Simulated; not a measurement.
**B_N (−1) in a 72-atom cell of AlN (P6_3mc)**

How does the lattice of AlN (P6_3mc) respond to B_N at charge −1, and which states lie at the filling edge? The model is a cell of 72 host atoms with 1 N taken out and 1 B put in.

Program: an electronic-structure code. Level of theory: plane-wave PAW DFT, r2SCAN; relaxation and single points of a defect supercell at fixed charge in a uniform background. Results are calculated unless marked as measured.

## (1) The structure

The cell holds 72 atoms: 36 Al, 35 N and 1 B. Its edges and angles: a = 9.320 Å, b = 9.320 Å, c = 9.956 Å, α = 90.0°, β = 90.0°, γ = 120.0°. It derives from AlN (space group P6_3mc). Nearest the centre at fractional (0.556, 0.444, 0.440): B35 at 0.00 Å, Al26 at 1.89 Å, Al58 at 1.89 Å, Al34 at 1.89 Å, Al33 at 1.90 Å, N28 at 3.07 Å, N32 at 3.07 Å, N60 at 3.07 Å. The cell carries charge −1.

Coordinates:

```xyz
72
Lattice="9.3196 0.0000 0.0000 -4.6598 8.0710 0.0000 0.0000 0.0000 9.9565" Properties=species:S:1:pos:R:3 pbc="T T T"
Al    1.5533    0.8968    2.4852
Al    0.0000    1.7936    4.9743
N     1.5533    0.8968    4.3848
N     0.0000    1.7936    1.8957
Al    1.5533    0.8968    7.4634
Al    0.0000    1.7936    9.9525
N     1.5533    0.8968    9.3631
N     0.0000    1.7936    6.8739
Al    0.0000    3.5871    2.4852
Al   -1.5533    4.4839    4.9743
N     0.0000    3.5871    4.3848
N    -1.5533    4.4839    1.8957
Al    0.0000    3.5871    7.4634
Al   -1.5533    4.4839    9.9525
N     0.0000    3.5871    9.3631
N    -1.5533    4.4839    6.8739
Al   -1.5533    6.2774    2.4852
Al   -3.1065    7.1742    4.9743
N    -1.5533    6.2774    4.3848
N    -3.1065    7.1742    1.8957
Al   -1.5533    6.2774    7.4634
Al   -3.1065    7.1742    9.9525
N    -1.5533    6.2774    9.3631
N    -3.1065    7.1742    6.8739
Al    4.6598    0.8968    2.4852
Al    3.1065    1.7936    4.9743
N     4.6598    0.8968    4.3848
N     3.1065    1.7936    1.8957
Al    4.6598    0.8968    7.4634
Al    3.1065    1.7936    9.9525
N     4.6598    0.8968    9.3631
N     3.1065    1.7936    6.8739
Al    3.1065    3.5871    2.4852
Al    1.5533    4.4839    4.9743
B     3.1065    3.5871    4.3848
N     1.5533    4.4839    1.8957
Al    3.1065    3.5871    7.4634
Al    1.5533    4.4839    9.9525
N     3.1065    3.5871    9.3631
N     1.5533    4.4839    6.8739
Al    1.5533    6.2774    2.4852
Al    0.0000    7.1742    4.9743
N     1.5533    6.2774    4.3848
N     0.0000    7.1742    1.8957
Al    1.5533    6.2774    7.4634
Al    0.0000    7.1742    9.9525
N     1.5533    6.2774    9.3631
N     0.0000    7.1742    6.8739
Al    7.7663    0.8968    2.4852
Al    6.2130    1.7936    4.9743
N     7.7663    0.8968    4.3848
N     6.2130    1.7936    1.8957
Al    7.7663    0.8968    7.4634
Al    6.2130    1.7936    9.9525
N     7.7663    0.8968    9.3631
N     6.2130    1.7936    6.8739
Al    6.2130    3.5871    2.4852
Al    4.6598    4.4839    4.9743
N     6.2130    3.5871    4.3848
N     4.6598    4.4839    1.8957
Al    6.2130    3.5871    7.4634
Al    4.6598    4.4839    9.9525
N     6.2130    3.5871    9.3631
N     4.6598    4.4839    6.8739
Al    4.6598    6.2774    2.4852
Al    3.1065    7.1742    4.9743
N     4.6598    6.2774    4.3848
N     3.1065    7.1742    1.8957
Al    4.6598    6.2774    7.4634
Al    3.1065    7.1742    9.9525
N     4.6598    6.2774    9.3631
N     3.1065    7.1742    6.8739
```

The host's dielectric constants go in as inputs: (4.49, 4.49, 4.72) for the electrons alone, (8.15, 8.15, 9.65) with the ions, computed on the host (DFPT, PBEsol, on the r2SCAN cell), and a cell off the functional's own equilibrium shifts the ionic part.

The cell's shortest repeat is 9.3 Å.

Spin is on, and the cell's moment is fixed at 1 μB.

## (2) Geometry, r2SCAN

Random displacements of about 0.05 Å break the site symmetry at the start, so that the relaxation can reach a distorted minimum if there is one. Forces are taken at one point at (¼, ¼, ¼). The cell holds 1 electron more than the neutral one, with a uniform background that keeps it neutral on the whole. The electron count is odd, so at least one spin is unpaired; this run locks the moment at 1 μB.

qm1_M1.relax/input.yaml reads:

```yaml
crystal:
  lattice:
    - [9.31956554, 9.0e-08, 0.0]
    - [-4.65978284, 8.07098046, 0.0]
    - [0.0, 0.0, 9.95647772]
  atoms:
    - { symbol: Al, position: [0.22222222, 0.11111111, 0.24960167] }
    - { symbol: Al, position: [0.11111111, 0.22222222, 0.49960167] }
    - { symbol: "N", position: [0.22222222, 0.11111111, 0.44039833] }
    - { symbol: "N", position: [0.11111111, 0.22222222, 0.19039833] }
    - { symbol: Al, position: [0.22222222, 0.11111111, 0.74960167] }
    - { symbol: Al, position: [0.11111111, 0.22222222, 0.99960167] }
    - { symbol: "N", position: [0.22222222, 0.11111111, 0.94039833] }
    - { symbol: "N", position: [0.11111111, 0.22222222, 0.69039833] }
    - { symbol: Al, position: [0.22222222, 0.44444444, 0.24960167] }
    - { symbol: Al, position: [0.11111111, 0.55555556, 0.49960167] }
    - { symbol: "N", position: [0.22222222, 0.44444444, 0.44039833] }
    - { symbol: "N", position: [0.11111111, 0.55555556, 0.19039833] }
    - { symbol: Al, position: [0.22222222, 0.44444444, 0.74960167] }
    - { symbol: Al, position: [0.11111111, 0.55555556, 0.99960167] }
    - { symbol: "N", position: [0.22222222, 0.44444444, 0.94039833] }
    - { symbol: "N", position: [0.11111111, 0.55555556, 0.69039833] }
    - { symbol: Al, position: [0.22222222, 0.77777778, 0.24960167] }
    - { symbol: Al, position: [0.11111111, 0.88888889, 0.49960167] }
    - { symbol: "N", position: [0.22222222, 0.77777778, 0.44039833] }
    - { symbol: "N", position: [0.11111111, 0.88888889, 0.19039833] }
    - { symbol: Al, position: [0.22222222, 0.77777778, 0.74960167] }
    - { symbol: Al, position: [0.11111111, 0.88888889, 0.99960167] }
    - { symbol: "N", position: [0.22222222, 0.77777778, 0.94039833] }
    - { symbol: "N", position: [0.11111111, 0.88888889, 0.69039833] }
    - { symbol: Al, position: [0.55555556, 0.11111111, 0.24960167] }
    - { symbol: Al, position: [0.44444444, 0.22222222, 0.49960167] }
    - { symbol: "N", position: [0.55555556, 0.11111111, 0.44039833] }
    - { symbol: "N", position: [0.44444444, 0.22222222, 0.19039833] }
    - { symbol: Al, position: [0.55555556, 0.11111111, 0.74960167] }
    - { symbol: Al, position: [0.44444444, 0.22222222, 0.99960167] }
    - { symbol: "N", position: [0.55555556, 0.11111111, 0.94039833] }
    - { symbol: "N", position: [0.44444444, 0.22222222, 0.69039833] }
    - { symbol: Al, position: [0.55555556, 0.44444444, 0.24960167] }
    - { symbol: Al, position: [0.44444444, 0.55555556, 0.49960167] }
    - { symbol: B, position: [0.55555556, 0.44444444, 0.44039833] }
    - { symbol: "N", position: [0.44444444, 0.55555556, 0.19039833] }
    - { symbol: Al, position: [0.55555556, 0.44444444, 0.74960167] }
    - { symbol: Al, position: [0.44444444, 0.55555556, 0.99960167] }
    - { symbol: "N", position: [0.55555556, 0.44444444, 0.94039833] }
    - { symbol: "N", position: [0.44444444, 0.55555556, 0.69039833] }
    - { symbol: Al, position: [0.55555556, 0.77777778, 0.24960167] }
    - { symbol: Al, position: [0.44444444, 0.88888889, 0.49960167] }
    - { symbol: "N", position: [0.55555556, 0.77777778, 0.44039833] }
    - { symbol: "N", position: [0.44444444, 0.88888889, 0.19039833] }
    - { symbol: Al, position: [0.55555556, 0.77777778, 0.74960167] }
    - { symbol: Al, position: [0.44444444, 0.88888889, 0.99960167] }
    - { symbol: "N", position: [0.55555556, 0.77777778, 0.94039833] }
    - { symbol: "N", position: [0.44444444, 0.88888889, 0.69039833] }
    - { symbol: Al, position: [0.88888889, 0.11111111, 0.24960167] }
    - { symbol: Al, position: [0.77777778, 0.22222222, 0.49960167] }
    - { symbol: "N", position: [0.88888889, 0.11111111, 0.44039833] }
    - { symbol: "N", position: [0.77777778, 0.22222222, 0.19039833] }
    - { symbol: Al, position: [0.88888889, 0.11111111, 0.74960167] }
    - { symbol: Al, position: [0.77777778, 0.22222222, 0.99960167] }
    - { symbol: "N", position: [0.88888889, 0.11111111, 0.94039833] }
    - { symbol: "N", position: [0.77777778, 0.22222222, 0.69039833] }
    - { symbol: Al, position: [0.88888889, 0.44444444, 0.24960167] }
    - { symbol: Al, position: [0.77777778, 0.55555556, 0.49960167] }
    - { symbol: "N", position: [0.88888889, 0.44444444, 0.44039833] }
    - { symbol: "N", position: [0.77777778, 0.55555556, 0.19039833] }
    - { symbol: Al, position: [0.88888889, 0.44444444, 0.74960167] }
    - { symbol: Al, position: [0.77777778, 0.55555556, 0.99960167] }
    - { symbol: "N", position: [0.88888889, 0.44444444, 0.94039833] }
    - { symbol: "N", position: [0.77777778, 0.55555556, 0.69039833] }
    - { symbol: Al, position: [0.88888889, 0.77777778, 0.24960167] }
    - { symbol: Al, position: [0.77777778, 0.88888889, 0.49960167] }
    - { symbol: "N", position: [0.88888889, 0.77777778, 0.44039833] }
    - { symbol: "N", position: [0.77777778, 0.88888889, 0.19039833] }
    - { symbol: Al, position: [0.88888889, 0.77777778, 0.74960167] }
    - { symbol: Al, position: [0.77777778, 0.88888889, 0.99960167] }
    - { symbol: "N", position: [0.88888889, 0.77777778, 0.94039833] }
    - { symbol: "N", position: [0.77777778, 0.88888889, 0.69039833] }
  host:
    repeats: [3, 3, 2]
    atoms:
      - { symbol: Al, position: [0.66666667, 0.33333333, 0.49920333] }
      - { symbol: Al, position: [0.33333333, 0.66666667, 0.99920333] }
      - { symbol: "N", position: [0.66666667, 0.33333333, 0.88079667] }
      - { symbol: "N", position: [0.33333333, 0.66666667, 0.38079667] }
total_charge: -1
basis:
  ecutwfc: 500
  xc_grid: 2
hamiltonian:
  xc: r2scan
  pseudopotentials: { kind: paw, paw: { folder: soft_1 } }
kpoints:
  mp_grid: { grid: [1, 1, 1], shift: [0.25, 0.25, 0.25] }
magnetization:
  spin_polarized: true
  initial_magnetization: 1
  spin_locking: { lock_magnetization: hard }
scf:
  occupations: { method: fixed }
  max_iter: 80
output:
  forces: true
  charged_corrections:
    epsilon: [4.49, 4.49, 4.72]
    static_epsilon: [8.15, 8.15, 9.65]
    defect_position: [0.555556, 0.444444, 0.440398]
relax:
  f_tol: 0.02
  max_steps: 80
  random_displacement: { amplitude: 0.05, seed: 7904 }
checkpoint:
  write: "../qm1_M1.relax.run"
  compress: false
  write_wavefunctions: true
  write_every: 100000
```

On the command line:

```bash
dft run input.yaml --threads 4 --pin off --max-ram 7536MiB --backend cpu --events-out ev --progress --plain --runs-dir out
```

Numbers of over 12 decimals in the logs are rounded to 6 here.

What it wrote:

```text
[... repeated set-up lines and file paths are left out, and long positions are rounded to six places ...]
Warning: This run holds its total moment fixed (magnetization.spin_locking.lock_magnetization: hard) and mixes its density by anderson or broyden (scf.mixing.algorithm, typed or taken by auto). [...]
Engine: dft, aarch64-unknown-linux-gnu
Pseudopotentials: kind: paw
Pseudopotential: Al, paw, valence charge 3, recommended cutoff 500 eV (meta_gga), soft_1/Al.paw
Pseudopotential: N, paw, valence charge 5, recommended cutoff 500 eV (meta_gga), soft_1/N.paw
Pseudopotential: B, paw, valence charge 3, recommended cutoff 500 eV (meta_gga), soft_1/B.paw
Functional definition: r2SCAN
  parameter k0 = 0.174
  parameter k1 = 0.065
  parameter a1 = 4.9479
  exchange = r2scan_x(k0 = k0, k1 = k1, a1 = a1)
  correlation = r2scan_c
Crystal: 72 atoms, lattice volume = 748.907 Å³
Basis set: ecut = 500 eV, 18913 PW (Γ), exchange–correlation on 144×144×150 points (8 copies of the dense FFT grid, shifted against one another)
Bands: 216, of which v1, the nominal top of the filled ones, is band 144 counted from 1 (143 counted from 0)
Symmetry: 1 space group operations
k-points: 1
Non-local potential: Al, projectors of the file, l = 0: 2, l = 1: 2, l = 2: 1
Non-local potential: N, projectors of the file, l = 0: 2, l = 1: 2, l = 2: 1
Non-local potential: B, projectors of the file, l = 0: 2, l = 1: 2, l = 2: 1
PAW form: soft (Blöchl's): semilocal exchange-correlation on the pseudo side does not see the compensation charge
PAW frozen core: Al, regenerated for the run's functional (the file was generated under x = pbe(κ = 0.804, μ = 0.219515), c = pbe(β = 0.066725))
PAW frozen core: N, regenerated for the run's functional (the file was generated under x = pbe(κ = 0.804, μ = 0.219515), c = pbe(β = 0.066725))
PAW frozen core: B, regenerated for the run's functional (the file was generated under x = pbe(κ = 0.804, μ = 0.219515), c = pbe(β = 0.066725))
PAW one-centre angular grid: Al, 302 points (default); XC on 160 Gauss nodes
PAW one-centre angular grid: N, 302 points (default); XC on 160 Gauss nodes
PAW one-centre angular grid: B, 302 points (default); XC on 223 of its mesh's 2233 points in the sphere
Initial density: superposition of atomic densities (chi_scale 0.1, normalization cell, long waves kept (reshape's long-wave potential 0.23 eV rms))
Starting moments: Σ|m| = 1 μB on 72 of 72 sites
Initial wavefunctions: pseudopotential atomic-orbital guess
Functional: x = r2scan, c = r2scan; τ floored in thin density (d = 2e-4 eV/Å³)
SCF iter   1: F=—  HF=-33215.475142 eV  |F-HF|=—  |Δ(HF+E_count)|=         —  Δρ=6.57e-2 (↑6.57e-2 ↓6.45e-2)  dr2=1.68e2  dr2_τ=4.66e0  dr2_m=7.09e-2  M=1.000 μB ∫|m|=1.003 μB  β_m=1.20  ethr=3.10e-3  ⟨swp⟩=5.0  Hψ=1420  notcnv=0  defer=136
preconditioner: auto → Resta (q_TF=auto, 2.325 Å⁻¹)  ε∞=3.3  [insulator: Δε(μ)=0.082 eV  Ē_g=15.067 eV  n_scr=156 (ndim 8)  ℏωp=23.0 eV  f_vac=0.000  ε∞_Penn≈3.3]
spin=Collinear: Resta preconditioning applied to the charge; magnetization (m = ρ↑ − ρ↓) channel mixes plain (no charge-response kernel on spin).
SCF iter   2: F=—  HF=-33183.531475 eV  |F-HF|=—  |Δ(HF+E_count)|=    3.19e1  Δρ=3.50e-2 (↑3.47e-2 ↓3.50e-2)  dr2=4.81e1  dr2_τ=3.33e-1  dr2_m=3.31e-2  M=1.000 μB ∫|m|=1.164 μB  β_m=1.20  ethr=3.10e-3  ⟨swp⟩=3.0  Hψ=751  notcnv=0  defer=140  κ⁻¹=1.0e0(r=1)
SCF iter   3: F=—  HF=-33178.274627 eV  |F-HF|=—  |Δ(HF+E_count)|=    5.26e0  Δρ=1.74e-2 (↑1.72e-2 ↓1.74e-2)  dr2=5.84e0  dr2_τ=6.11e-2  dr2_m=2.01e-2  M=1.000 μB ∫|m|=1.278 μB  β_m=1.20  ethr=3.10e-3  ⟨swp⟩=2.5  Hψ=747  notcnv=0  defer=141  κ⁻¹=6.1e-2(r=2)
SCF iter   4: F=—  HF=-33178.838417 eV  |F-HF|=—  |Δ(HF+E_count)|=   5.64e-1  Δρ=1.15e-2 (↑1.14e-2 ↓1.15e-2)  dr2=2.02e0  dr2_τ=2.90e-2  dr2_m=6.91e-4  M=1.000 μB ∫|m|=1.210 μB  β_m=1.20  ethr=2.03e-3  ⟨swp⟩=2.0  Hψ=565  notcnv=0  defer=139  κ⁻¹=7.5e-3(r=3)
SCF iter   5: F=—  HF=-33178.983502 eV  |F-HF|=—  |Δ(HF+E_count)|=   1.45e-1  Δρ=2.29e-3 (↑2.15e-3 ↓2.29e-3)  dr2=1.25e-1  dr2_τ=1.46e-3  dr2_m=1.69e-3  M=1.000 μB ∫|m|=1.180 μB  β_m=1.20  ethr=7.03e-4  ⟨swp⟩=2.0  Hψ=594  notcnv=0  defer=139  κ⁻¹=5.2e-4(r=4)
SCF iter   6: F=—  HF=-33178.999942 eV  |F-HF|=—  |Δ(HF+E_count)|=   1.64e-2  Δρ=1.33e-3 (↑1.00e-3 ↓1.33e-3)  dr2=3.78e-2  dr2_τ=2.31e-4  dr2_m=6.00e-4  M=1.000 μB ∫|m|=1.176 μB  β_m=1.20  ethr=4.37e-5  ⟨swp⟩=2.5  Hψ=597  notcnv=0  defer=141  κ⁻¹=2.4e-4(r=5)
SCF iter   7: F=—  HF=-33179.006040 eV  |F-HF|=—  |Δ(HF+E_count)|=   6.10e-3  Δρ=9.51e-4 (↑6.24e-4 ↓9.51e-4)  dr2=1.63e-2  dr2_τ=5.34e-5  dr2_m=3.65e-4  M=1.000 μB ∫|m|=1.175 μB  β_m=1.20  ethr=1.32e-5  ⟨swp⟩=3.0  Hψ=523  notcnv=0  defer=141  κ⁻¹=2.5e-5(r=6)
SCF iter   8: F=—  HF=-33179.009117 eV  |F-HF|=—  |Δ(HF+E_count)|=   3.08e-3  Δρ=8.53e-4 (↑5.04e-4 ↓8.53e-4)  dr2=1.38e-2  dr2_τ=2.18e-5  dr2_m=2.60e-4  M=1.000 μB ∫|m|=1.168 μB  β_m=1.20  ethr=5.69e-6  ⟨swp⟩=2.5  Hψ=593  notcnv=0  defer=141  κ⁻¹=6.7e-6(r=7)
SCF iter   9: F=—  HF=-33179.012987 eV  |F-HF|=—  |Δ(HF+E_count)|=   3.87e-3  Δρ=7.40e-4 (↑4.40e-4 ↓7.40e-4)  dr2=1.09e-2  dr2_τ=8.98e-6  dr2_m=1.86e-4  M=1.000 μB ∫|m|=1.167 μB  β_m=1.20  ethr=4.80e-6  ⟨swp⟩=3.0  Hψ=633  notcnv=0  defer=141  κ⁻¹=1.9e-6(r=8)
[...]
relax step   7: F+E_penalty+E_count = -33181.72628426 eV  Δ(F+E_penalty+E_count) = -3.136e-4 eV  max|allowed force component| = 1.072e-2 eV/Å  Δτ_max = 0.0045 Å  (8 SCF iters, accepted)
NSCF: frozen V_eff on 1 k-points
the band table was solved once a step of the walk had ended and its energy, with any forces and stress, was formed, with the checks that follow a solve (2311 applications of the Hamiltonian). They found nothing against the state; [...]
iter 1 solved again at ethr=7.63e-12 eV; its pass at ethr=3.10e-3 eV (dr2=2.19e-8 eV) is discarded
SCF iter   1: F=—  HF=-33181.726284 eV  |F-HF|=—  |Δ(HF+E_count)|=         —  Δρ=9.96e-7 (↑9.96e-7 ↓9.73e-7)  dr2=2.19e-8  dr2_τ=1.75e-10  dr2_m=2.40e-10  M=1.000 μB ∫|m|=1.190 μB  β_m=1.20  ethr=7.63e-12  ⟨swp⟩=1.0  Hψ=1204  notcnv=0
SCF iter   2: F=-33181.726284 eV  HF=-33181.726284 eV  |F-HF|=4.63e-9  |Δ(HF+E_count)|=   4.36e-9  Δρ=7.29e-7 (↑7.29e-7 ↓7.22e-7)  dr2=1.21e-8  dr2_τ=6.78e-11  dr2_m=1.28e-11  M=1.000 μB ∫|m|=1.190 μB  ethr=7.63e-12  ⟨swp⟩=3.0  Hψ=836  notcnv=0
SCF 8 converged in 2 iterations: F = -33181.726284 eV  dr2 = 1.21e-8
NSCF: frozen V_eff on 1 k-points
the band table was solved once a step of the walk had ended and its energy, with any forces and stress, was formed, with the checks that follow a solve (1584 applications of the Hamiltonian). They found nothing against the state; [...]
SCF converged after 2 iterations
Stability not checked: this state was not tested for a lower state beside it, because the mixer in use, unlike msr1, does not test its closes by its own steps (another_mixer; see scf.mixing.algorithm and scf.lower_state_search)
Magnetization: 1.0000 μB (144.0000 up, 143.0000 down)
Absolute magnetization: 1.1945 μB (∫|ρ↑−ρ↓|, with the PAW one-centre terms)
Spin contamination: 0.0094 ħ² per cell (⟨S²⟩ above its minimum at these occupations)
Per-site moments (μB) at R_I (Å): [(-0.000113993, 0.780328), (-1.0328750069993509e-5, 0.774939), (0.00104696, 0.763402), [... 69 left out ...]
Free energy (F): -33181.726284 eV
Harris-Foulkes:  -33181.726284 eV  (|F-HF|=4.63e-9)
Internal energy: -33181.726284 eV  (E = F + TS)
E sigma→0 (E₀):  -33181.726284 eV
Fermi energy:    8.704257 (↑ 8.551041, ↓ 8.704257) eV
--- Per-component energies (eV) ---
  E_band       = 424.821542
  E_kinetic    = 5622.112776
  E_local      = -7470.815468  (includes V_loc(G=0)·N_el)
  E_nonlocal   = 1550.210231
  E_hartree    = 2794.354953
  E_xc         = -3452.101794
  E_vxc        = -4219.069747  (∫ρ·V_xc dr)
  E_paw        = -21731.933162  (= ΣΔE_a)
  E_vpaw       = -870.320451  (= ΣTr[D̂ρ^β])
  E_aug_tail   = 0.000418  (compensation charges beyond the density's cutoff)
  E_vtau       = 223.993786  (kinetic-family band-sum trace: ∫τ·v_τ [+ j·A + Jᵃ·Aᵃ] dr)
  E_ewald      = -10490.337136
  E_core_change = -3.217102  (= ΣΔE_core)
  E_smearing   = -0.000000  (= −TS)
  E_closure    = -0.000000  (closes the sum)
  E_deformation_potential = -17.276552  (in the stress; not in F)
  Σ components = -33181.726284   (vs F -33181.726284, Δ=0.00e0)
--- Forces (eV/Å), atoms counted from 1 ---
  atom   1  Al     0.00454108     0.00231118    -0.00158913
  atom   2  Al    -0.00179224    -0.00109958     0.00092324
  [... 23 atoms left out ...]
  atom  26  Al    -0.00707351    -0.00747408     0.00546321
  [... 1 atom left out ...]
  atom  28  N     -0.00145242    -0.00567835    -0.00534757
  [... 3 atoms left out ...]
  atom  32  N      0.00171932     0.00535447    -0.00596684
  atom  33  Al    -0.00159426    -0.00180660     0.00255979
  atom  34  Al    -0.00702794    -0.00586485     0.00628092
  atom  35  B      0.00488167     0.01070539    -0.00919527
  [... 4 atoms left out ...]
  atom  40  N     -0.00020568    -0.00031033    -0.00173216
  [... 17 atoms left out ...]
  atom  58  Al     0.00084423    -0.00396363     0.00477587
  [... 1 atom left out ...]
  atom  60  N      0.00272694     0.00089864    -0.00292979
  [... 3 atoms left out ...]
  atom  64  N     -0.00147290    -0.00164960     0.00241239
  [... 8 atoms left out ...]
  max |Σ_I F_I| component: 3.93e-3 eV/Å
--- Charged-cell corrections in eV (Makov–Payne, q = -1.000 e, ε = [8.150, 8.150, 9.650]) ---
  F (periodic)     = -33181.726284  (uncorrected; the corrections below are reported, never added to it)
  E_corr1          = +0.262777  (monopole, q²α_M/2ε̄L, of the cell on which ε is isotropic)
  F Makov-Payne    = -33181.463507  (F + E_corr1; no measured alignment; for a localised charge, not one spread in a band: unchecked)
  no potential alignment in this run, which stands beside a crystal: run the host's input off dft write-host-input, and read the two finished runs by dft place-levels (neither reads a slab, a wire or a sheet, whose cell leaves a vacuum)
--- Band table (eV) ---
  k-point 0 ↑: bands = ["-8.8204", "-8.5372", "-8.4352", "-8.3524", [... 208 left out ...] "17.7740", "17.8497", "17.9564", "18.1149"]
  k-point 0 ↓: bands = ["-8.8150", "-8.5317", "-8.4293", "-8.3433", [... 208 left out ...] "17.8079", "17.9015", "18.0000", "18.1469"]
--- Relaxed structure (7 steps of the walk, 6 accepted, 0 SCFs on fresh bases) ---
  F+E_penalty+E_count = -33181.72628426 eV   max|allowed force component| = 1.072e-2 eV/Å
  atoms:
    - { symbol: Al, position: [0.225586, 0.114229, 0.251457] }
    - { symbol: Al, position: [0.111634, 0.221717, 0.498880] }
    [... 23 atoms left out ...]
    - { symbol: Al, position: [0.437275, 0.213369, 0.509735] }
    [... 1 atom left out ...]
    - { symbol: N, position: [0.445872, 0.225053, 0.186562] }
    [... 3 atoms left out ...]
    - { symbol: N, position: [0.440422, 0.212909, 0.699867] }
    - { symbol: Al, position: [0.557852, 0.453763, 0.243534] }
    - { symbol: Al, position: [0.435256, 0.553739, 0.497374] }
    - { symbol: B, position: [0.559330, 0.442482, 0.444415] }
    [... 4 atoms left out ...]
    - { symbol: N, position: [0.443103, 0.556839, 0.690754] }
    [... 17 atoms left out ...]
    - { symbol: Al, position: [0.790276, 0.559153, 0.502851] }
    [... 1 atom left out ...]
    - { symbol: N, position: [0.782594, 0.559285, 0.182889] }
    [... 3 atoms left out ...]
    - { symbol: N, position: [0.787035, 0.559534, 0.695892] }
    [... 8 atoms left out ...]
```

Wall time 6.8 min (4 threads of Arm Neoverse N1, shared host); peak memory 2.7 GiB.

(Part 1 of 2 ends here.)

[Logs are printed without paths, hosts, clocks, repeated set-up lines and the standing remarks that a program may print on its own settings, such as how far it seeks lower states.]

[Hosts, paths, dates, database ids (printed as entryN), source tags and the programs' standing remarks are cut or masked in the printed files.]

[A defect's name tells the site on which it was built; relaxed atoms can leave that site.]

[For some hosts the program warned that the k-mesh of the response run may be too coarse for force constants and the static dielectric constant; such warnings are not shown here.]
